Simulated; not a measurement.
**LuH2 (Fm-3m): electron–phonon coupling and resistivity**

The plan: relax LuH2 (Fm-3m), check its phonons, and, if the lattice is stable, compute its Eliashberg function and ρ(T).

Calculated with an electronic-structure code; DFT PBEsol, scalar-relativistic, plane waves, PAW; PAW set soft_1.

Experimental background.

For LuH2 (cold-pressed pellets from as-received and ground powders, nearly identical values), “Percolation-induced resistivity drop in cold-pressed LuH2” (2023, arxiv:2304.00558) gives, by specific heat: Sommerfeld coefficient γ (electronic specific-heat coefficient from C/T vs T^2 below 7 K) 2.1 mJ/(mol K²).

This is a report of a sequence of runs, with most program output left out.

**1. The starting structure**

The structure is cubic, space group Fm-3m (No. 225). The conventional cell has a = 5.033 Å, b = 5.033 Å, c = 5.033 Å, α = 90.00°, β = 90.00°, γ = 90.00°. Nearest to Lu lie 8 H at 2.18 Å. H has 4 Lu at 2.18 Å nearest. Farther neighbours are not listed.

Structure file:

```cif
data_structure
_symmetry_space_group_name_H-M 'P 1'
_symmetry_Int_Tables_number 1
_cell_length_a 3.5589
_cell_length_b 3.5589
_cell_length_c 3.5589
_cell_angle_alpha 60.000
_cell_angle_beta 60.000
_cell_angle_gamma 60.000
_cell_volume 31.87
loop_
_atom_site_label
_atom_site_type_symbol
_atom_site_fract_x
_atom_site_fract_y
_atom_site_fract_z
_atom_site_occupancy
Lu1 Lu 0.00000 0.00000 0.00000 1
H2 H 0.25000 0.25000 0.25000 1
H3 H 0.75000 0.75000 0.75000 1
```

**2. Quick single point**

A single point on a coarse mesh shows the starting pressure, whether the crystal is a metal and what a step costs.

File input.yaml:

```yaml
crystal:
  lattice:
    - [0.0, 2.5165, 2.5165]
    - [2.5165, 0.0, 2.5165]
    - [2.5165, 2.5165, 0.0]
  atoms:
    - { symbol: Lu, position: [0.0, 0.0, 0.0] }
    - { symbol: H, position: [0.25, 0.25, 0.25] }
    - { symbol: H, position: [0.75, 0.75, 0.75] }
kpoints:
  mp_grid: { grid: [6, 6, 6] }
hamiltonian:
  xc: pbesol
  pseudopotentials: { kind: paw, paw: { folder: soft_1 }, xc_functional: pbe }
scf:
  occupations: { method: gaussian, width: 0.1 }
output:
  forces: true
  stress: true
  eigenvalues: true
```

Started as:

```bash
> dft run input.yaml --threads 16 --pin off --max-ram 92160MiB --backend cuda --events-out ev --progress --plain --runs-dir out --max-vram 78GiB
```

Wall time 0.85 s (1 × NVIDIA GB200 with 16 threads of Arm Neoverse V2, shared host); peak memory 1.1 GiB.

Numbers from this step:

```
pressure          : -4.069 GPa
volume per atom   : 10.62 Å³/atom
metallic on mesh  : yes
gap on the k-mesh : 0 eV
```

The start is at -4.1 GPa on this mesh and has no gap.

**3. Relaxing cell and atoms**

The structure is brought to rest under this functional.

input.yaml, as its differences from that of step 2:

```diff
@@ -10,3 +10,3 @@
 kpoints:
-  mp_grid: { grid: [6, 6, 6] }
+  mp_grid: { grid: [10, 10, 10] }
 hamiltonian:
@@ -20 +20,6 @@
   eigenvalues: true
+relax:
+  adjacent_minimum: "off"
+  f_tol: 0.005
+  max_steps: 80
+  cell: { stress_tol: 0.05 }
```

It took 3 s on 1 × NVIDIA GB200 with 16 threads; peak memory 1.1 GiB; 7 s of CPU time.

The steps of the relaxation:

```
step  energy less that of the first step (eV)  largest force component (eV/Å)  pressure (GPa)  volume (Å³)
   1                                   0.0000                          0.0000           -4.08        31.87
   2                                   0.0572                          0.0000           10.46        27.86
   3                                  -0.0193                          0.0000           -0.53        30.63
   4                                  -0.0197                          0.0000           -0.01        30.47
  5*                                  -0.0187                          0.0000           -0.03        30.47
```

Relaxation steps marked * repeat the geometry before them on a plane-wave basis chosen anew for their cell, so energy and pressure can jump there. Relaxation step 2 was tried and not accepted.

Forces are held to the 48 operations that the run works with; a distortion that breaks them can't arise in this run.

```
conventional cell, symmetrised  before  after  change
                         a (Å)   5.033  4.958  -1.5 %
                         b (Å)   5.033  4.958  -1.5 %
                         c (Å)   5.033  4.958  -1.5 %
              volume (Å³/atom)   10.62  10.16  -4.4 %
```

Final coordinates:

```cif
data_structure
_symmetry_space_group_name_H-M 'P 1'
_symmetry_Int_Tables_number 1
_cell_length_a 3.5059
_cell_length_b 3.5059
_cell_length_c 3.5059
_cell_angle_alpha 60.000
_cell_angle_beta 60.000
_cell_angle_gamma 60.000
_cell_volume 30.47
loop_
_atom_site_label
_atom_site_type_symbol
_atom_site_fract_x
_atom_site_fract_y
_atom_site_fract_z
_atom_site_occupancy
Lu1 Lu 0.00000 0.00000 0.00000 1
H2 H 0.25000 0.25000 0.25000 1
H3 H 0.75000 0.75000 0.75000 1
```

This step gave:

```
pressure        : -0.02676 GPa
volume per atom : 10.16 Å³/atom
```

The largest force is now zero by symmetry and the largest stress component 0.027 GPa, small enough for phonons.

**4. Resistivity: q 2×2×2, k 8×8×8, scattering 12×12×12**

Phonons, couplings and the Boltzmann equation in one run.

File input.yaml:

```yaml
crystal:
  lattice:
    - [0.0, 2.4790228079, 2.4790228079]
    - [2.4790228079, 0.0, 2.4790228079]
    - [2.4790228079, 2.4790228079, 0.0]
  atoms:
    - { symbol: Lu, position: [0.0, 0.0, 0.0] }
    - { symbol: H, position: [0.25, 0.25, 0.25] }
    - { symbol: H, position: [0.75, 0.75, 0.75] }
kpoints:
  mp_grid: { grid: [8, 8, 8] }
hamiltonian:
  xc: pbesol
  pseudopotentials: { kind: paw, paw: { folder: soft_1 }, xc_functional: pbe }
scf:
  occupations: { method: methfessel_paxton, width: 0.2 }
output:
  eigenvalues: true
phonons:
  method: dfpt
  qmesh: [2, 2, 2]
  temperatures: { t_max: 1000, t_step: 50 }
  qpath:
    path:
      - [[0.0, 0.0, 0.0], [0.5, 0.0, 0.5], [0.625, 0.25, 0.625]]
      - [[0.375, 0.375, 0.75], [0.0, 0.0, 0.0], [0.5, 0.5, 0.5], [0.5, 0.25, 0.75], [0.5, 0.0, 0.5]]
    npoints: 6
  electrical_resistivity:
    mesh: [12, 12, 12]
    temperatures: [20.0, 50.0, 80.0, 100.0, 150.0, 200.0, 273.0, 300.0, 400.0, 500.0, 600.0, 800.0]
  superconductivity: { mesh: [12, 12, 12] }
```

It took 7.1 s on 1 × NVIDIA GB200 with 16 threads; peak memory 1.3 GiB; 41 s of CPU time.

This step gave:

| Item | Value |
| --- | --- |
| zero-point energy | 0.4246 eV/cell |
| share of imaginary modes in the plain interpolation between solved wavevectors | 0 |
| highest frequency, solved or plainly interpolated | 1183 cm⁻¹ |
| Debye temperature (second moment) | 1656 K |
| resistivity at 300 K | 11.35 μΩ cm |
| coupling constant λ | 0.2579 |
| density of states at the Fermi level | 0.2892 states/eV a spin and cell |
| log mean phonon energy ħω_log | 24.99 meV |
| transport coupling constant λ_tr | 0.3336, 0.3336, 0.3336 (xx, yy, zz) |
| Drude plasma energy | 5.112, 5.112, 5.112 eV (xx, yy, zz) |
| resistivity times mean free path | 13.76, 13.76, 13.76 × 10⁻¹⁶ Ω m² (xx, yy, zz) |
| second-moment phonon energy ħω₂ | 70.36 meV |

The Eliashberg function α²F has structure finer than the step of the table below, so its rows give means over 5 meV, whole bins alone (the curve runs from 0.573 to 146 meV). Peaks (meV: height): α²F 15.5: 0.307, 128.9: 0.255, 139.2: 0.489; α²F tr 15.5: 0.441, 128.9: 0.363, 139.2: 0.711.

Table of Eliashberg function α²F by phonon energy; means over each step:

```csv
phonon energy (meV),α²F,α²F tr
5,0.00119,1.8e-4
10,0.0456,0.0538
15,0.208,0.282
20,0.0154,0.0280
25,0,0
30,0,0
35,0,0
40,0,0
45,0,0
50,0,0
55,0,0
60,0,0
65,0,0
70,0,0
75,0,0
80,0,0
85,0,0
90,0,0
95,0,0
100,0,0
105,0,0
110,0,0
115,0,0
120,1.5e-5,0
125,0.0167,0.0157
130,0.214,0.293
135,0.187,0.217
140,0.406,0.528
```

By its own test the run is not converged in the mesh. λ = 0.258 and 11.3 μΩ cm at 300 K.

**5. Coupling and resistivity: q 3×3×3, k 9×9×9, scattering 16×16×16**

The next rung changes the q mesh, which sets the reach of the force constants and couplings; the k mesh of the density and its response; the scattering mesh, which samples the Fermi surface; the phonon self-energy between the q points, now taken in.

input.yaml, the sections that differ from step 4:

```yaml
kpoints:
  mp_grid: { grid: [9, 9, 9] }
phonons:
  method: dfpt
  qmesh: [3, 3, 3]
  temperatures: { t_max: 1000, t_step: 50 }
  qpath:
    path:
      - [[0.0, 0.0, 0.0], [0.5, 0.0, 0.5], [0.625, 0.25, 0.625]]
      - [[0.375, 0.375, 0.75], [0.0, 0.0, 0.0], [0.5, 0.5, 0.5], [0.5, 0.25, 0.75], [0.5, 0.0, 0.5]]
    npoints: 6
  electrical_resistivity:
    mesh: [16, 16, 16]
    temperatures: [20.0, 50.0, 80.0, 100.0, 150.0, 200.0, 273.0, 300.0, 400.0, 500.0, 600.0, 800.0]
  superconductivity: { mesh: [16, 16, 16] }
# crystal, hamiltonian, scf, output: as in step 4
```

Run time: 14 s. Hardware: 1 × NVIDIA GB200 with 16 threads; peak memory 2.4 GiB; 92 s of CPU time.

Numbers from this step:

- zero-point energy: 0.4276 eV/cell
- highest frequency, solved or plainly interpolated: 1205 cm⁻¹
- Debye temperature (second moment): 1670 K
- resistivity at 300 K: 11.76 μΩ cm
- coupling constant λ: 0.2696
- density of states at the Fermi level: 0.288 states/eV a spin and cell
- log mean phonon energy ħω_log: 24.79 meV
- transport coupling constant λ_tr: 0.3475, 0.3475, 0.3475 (xx, yy, zz)
- Drude plasma energy: 5.123, 5.123, 5.123 eV (xx, yy, zz)
- second-moment phonon energy ħω₂: 70.27 meV

The Eliashberg function α²F has structure finer than the step of the table below, so its rows give means over 5 meV, whole bins alone (the curve runs from 0.584 to 149 meV). Peaks (meV: height): α²F 15.8: 0.502, 131.4: 0.236, 139.6: 0.540, 144.3: 0.286; α²F tr 15.8: 0.744, 131.4: 0.360, 139.6: 0.764, 144.3: 0.290.

Table of Eliashberg function α²F by phonon energy; means over each step:

```
phonon energy (meV)      α²F  α²F tr
                  5  0.00133  2.0e-4
                 10   0.0552  0.0660
                 15    0.217   0.297
                 20   0.0122  0.0198
                 25        0       0
                 30        0       0
                 35        0       0
                 40        0       0
                 45        0       0
                 50        0       0
                 55        0       0
                 60        0       0
                 65        0       0
                 70        0       0
                 75        0       0
                 80        0       0
                 85        0       0
                 90        0       0
                 95        0       0
                100        0       0
                105        0       0
                110        0       0
                115        0       0
                120   3.3e-4  1.8e-4
                125   0.0500  0.0685
                130    0.197   0.309
                135    0.122   0.142
                140    0.313   0.413
                145    0.214   0.197
```

By its own test the run is not converged in the mesh. λ = 0.270 and 11.8 μΩ cm at 300 K, against 0.258 and 11.3 in the run with q 2×2×2, k 8×8×8, scattering 12×12×12 (+4.5 % and +3.6 %). N(E_F) moves by -0.4 % and the coupling-weighted phonon energy by -0.1 %; λ goes as N/ω², which would give -0.2 % if the matrix elements stayed.

**6. Electron–phonon run: q 4×4×4, k 12×12×12, scattering 20×20×20**

The next rung changes the q mesh, which sets the reach of the force constants and couplings; the k mesh of the density and its response; the scattering mesh, which samples the Fermi surface.

input.yaml, the sections that differ from step 5:

```yaml
kpoints:
  mp_grid: { grid: [12, 12, 12] }
phonons:
  method: dfpt
  qmesh: [4, 4, 4]
  temperatures: { t_max: 1000, t_step: 50 }
  qpath:
    path:
      - [[0.0, 0.0, 0.0], [0.5, 0.0, 0.5], [0.625, 0.25, 0.625]]
      - [[0.375, 0.375, 0.75], [0.0, 0.0, 0.0], [0.5, 0.5, 0.5], [0.5, 0.25, 0.75], [0.5, 0.0, 0.5]]
    npoints: 6
  electrical_resistivity:
    mesh: [20, 20, 20]
    temperatures: [20.0, 50.0, 80.0, 100.0, 150.0, 200.0, 273.0, 300.0, 400.0, 500.0, 600.0, 800.0]
  superconductivity: { mesh: [20, 20, 20] }
# crystal, hamiltonian, scf, output: as in step 5
```

Elapsed: 31 s, on 1 × NVIDIA GB200 with 16 threads; peak memory 4.2 GiB.

This step gave:

```
zero-point energy                                 : 0.4274 eV/cell
highest frequency, solved or plainly interpolated : 1212 cm⁻¹
Debye temperature (second moment)                 : 1668 K
resistivity at 300 K                              : 11.61 μΩ cm
coupling constant λ                               : 0.2648
density of states at the Fermi level              : 0.287 states/eV a spin and cell
log mean phonon energy ħω_log                     : 25.06 meV
transport coupling constant λ_tr                  : 0.343, 0.343, 0.343 (xx, yy, zz)
Drude plasma energy                               : 5.125, 5.125, 5.125 eV (xx, yy, zz)
resistivity times mean free path                  : 13.77, 13.77, 13.77 × 10⁻¹⁶ Ω m² (xx, yy, zz)
second-moment phonon energy ħω₂                   : 70.72 meV
```

The Eliashberg function α²F has structure finer than the step of the table below, so its rows give means over 5 meV, whole bins alone (the curve runs from 0.584 to 149 meV). Peaks (meV: height): α²F 12.3: 0.158, 15.8: 0.497, 131.4: 0.226, 139.6: 0.476, 144.3: 0.277; α²F tr 15.8: 0.739, 129.1: 0.335, 139.6: 0.695, 144.3: 0.283.

The Eliashberg function α²F by phonon energy; means over each step:

| phonon energy (meV) | α²F | α²F tr |
| --- | --- | --- |
| 5 | 0.00110 | 1.7e-4 |
| 10 | 0.0535 | 0.0654 |
| 15 | 0.214 | 0.294 |
| 20 | 0.0114 | 0.0181 |
| 25 | 0 | 0 |
| 30 | 0 | 0 |
| 35 | 0 | 0 |
| 40 | 0 | 0 |
| 45 | 0 | 0 |
| 50 | 0 | 0 |
| 55 | 0 | 0 |
| 60 | 0 | 0 |
| 65 | 0 | 0 |
| 70 | 0 | 0 |
| 75 | 0 | 0 |
| 80 | 0 | 0 |
| 85 | 0 | 0 |
| 90 | 0 | 0 |
| 95 | 0 | 0 |
| 100 | 0 | 0 |
| 105 | 0 | 0 |
| 110 | 0 | 0 |
| 115 | 0 | 0 |
| 120 | 1.7e-5 | 0 |
| 125 | 0.0485 | 0.0653 |
| 130 | 0.201 | 0.309 |
| 135 | 0.132 | 0.150 |
| 140 | 0.301 | 0.398 |
| 145 | 0.209 | 0.191 |

By its own test the run is not converged in the mesh. λ = 0.265 and 11.6 μΩ cm at 300 K, against 0.270 and 11.8 in the run with q 3×3×3, k 9×9×9, scattering 16×16×16 (-1.8 % and -1.3 %).

**7. Coupling and resistivity: q 4×4×4, k 20×20×20, scattering 24×24×24**

The next rung changes the k mesh of the density and its response; the scattering mesh, which samples the Fermi surface.

input.yaml, as its differences from that of step 6:

```diff
@@ -10,3 +10,3 @@
 kpoints:
-  mp_grid: { grid: [12, 12, 12] }
+  mp_grid: { grid: [20, 20, 20] }
 hamiltonian:
@@ -28,4 +28,4 @@
   electrical_resistivity:
-    mesh: [20, 20, 20]
+    mesh: [24, 24, 24]
     temperatures: [20.0, 50.0, 80.0, 100.0, 150.0, 200.0, 273.0, 300.0, 400.0, 500.0, 600.0, 800.0]
-  superconductivity: { mesh: [20, 20, 20] }
+  superconductivity: { mesh: [24, 24, 24] }
```

Elapsed: 45 s, on 1 × NVIDIA GB200 with 16 threads; peak memory 4.2 GiB; 5.2 min of CPU time.

Numbers from this step:

```yaml
zero_point_energy: 0.4271 eV/cell
highest_frequency_solved_or_plainly_interpolated: 1208 cm⁻¹
resistivity_at_300_k: 11.58 μΩ cm
coupling_constant_lambda: 0.2637
density_of_states_at_the_fermi_level: 0.2869 states/eV a spin and cell
log_mean_phonon_energy_omega_log: 25.08 meV
transport_coupling_constant_lambda_tr: 0.3423, 0.3423, 0.3423 (xx, yy, zz)
drude_plasma_energy: 5.128, 5.128, 5.128 eV (xx, yy, zz)
resistivity_times_mean_free_path: 13.76, 13.76, 13.76 × 10⁻¹⁶ Ω m² (xx, yy, zz)
second_moment_phonon_energy_omega: 70.74 meV
```

Solved on the 4×4×4 mesh alone; all other wavevectors are interpolated. The phonon branches at the labelled points (cm⁻¹):

| point | branch 1 | branch 2 | branch 3 | branch 4 | branch 5 | branch 6 | branch 7 | branch 8 | branch 9 |
| --- | --- | --- | --- | --- | --- | --- | --- | --- | --- |
| Γ | 0 | 0 | 0 | 997 | 997 | 997 | 1208 | 1208 | 1208 |
| halfway | 86 | 86 | 113 | 1016 | 1016 | 1102 | 1116 | 1172 | 1172 |
| X | 116 | 116 | 162 | 1026 | 1082 | 1082 | 1116 | 1116 | 1179 |
| halfway | 113 | 118 | 156 | 1021 | 1078 | 1087 | 1110 | 1110 | 1185 |
| U | 106 | 120 | 143 | 1020 | 1061 | 1094 | 1100 | 1102 | 1192 |
| jump to K | 106 | 120 | 143 | 1020 | 1061 | 1094 | 1100 | 1102 | 1192 |
| halfway | 68 | 97 | 114 | 1004 | 1027 | 1106 | 1120 | 1163 | 1175 |
| Γ | 0 | 0 | 0 | 997 | 997 | 997 | 1208 | 1208 | 1208 |
| halfway | 63 | 63 | 109 | 1011 | 1011 | 1081 | 1147 | 1178 | 1178 |
| L | 88 | 88 | 132 | 1035 | 1035 | 1052 | 1139 | 1139 | 1148 |
| halfway | 92 | 113 | 129 | 1036 | 1039 | 1057 | 1113 | 1128 | 1173 |
| W | 96 | 141 | 141 | 1010 | 1079 | 1093 | 1097 | 1097 | 1203 |
| halfway | 105 | 126 | 153 | 1017 | 1081 | 1086 | 1103 | 1109 | 1191 |
| X | 116 | 116 | 162 | 1026 | 1082 | 1082 | 1116 | 1116 | 1179 |

By its own test the run is not converged in the mesh. λ = 0.264 and 11.6 μΩ cm at 300 K, against 0.265 and 11.6 in the run with q 4×4×4, k 12×12×12, scattering 20×20×20 (-0.4 % and -0.3 %).

(Continued in part 2 of 2.)

[Logs are printed without paths, hosts, clocks, repeated set-up lines and the standing remarks that a program may print on its own settings, such as how far it seeks lower states.]

[Hosts, paths, dates, database ids (printed as entryN), source tags and the programs' standing remarks are cut or masked in the printed files.]
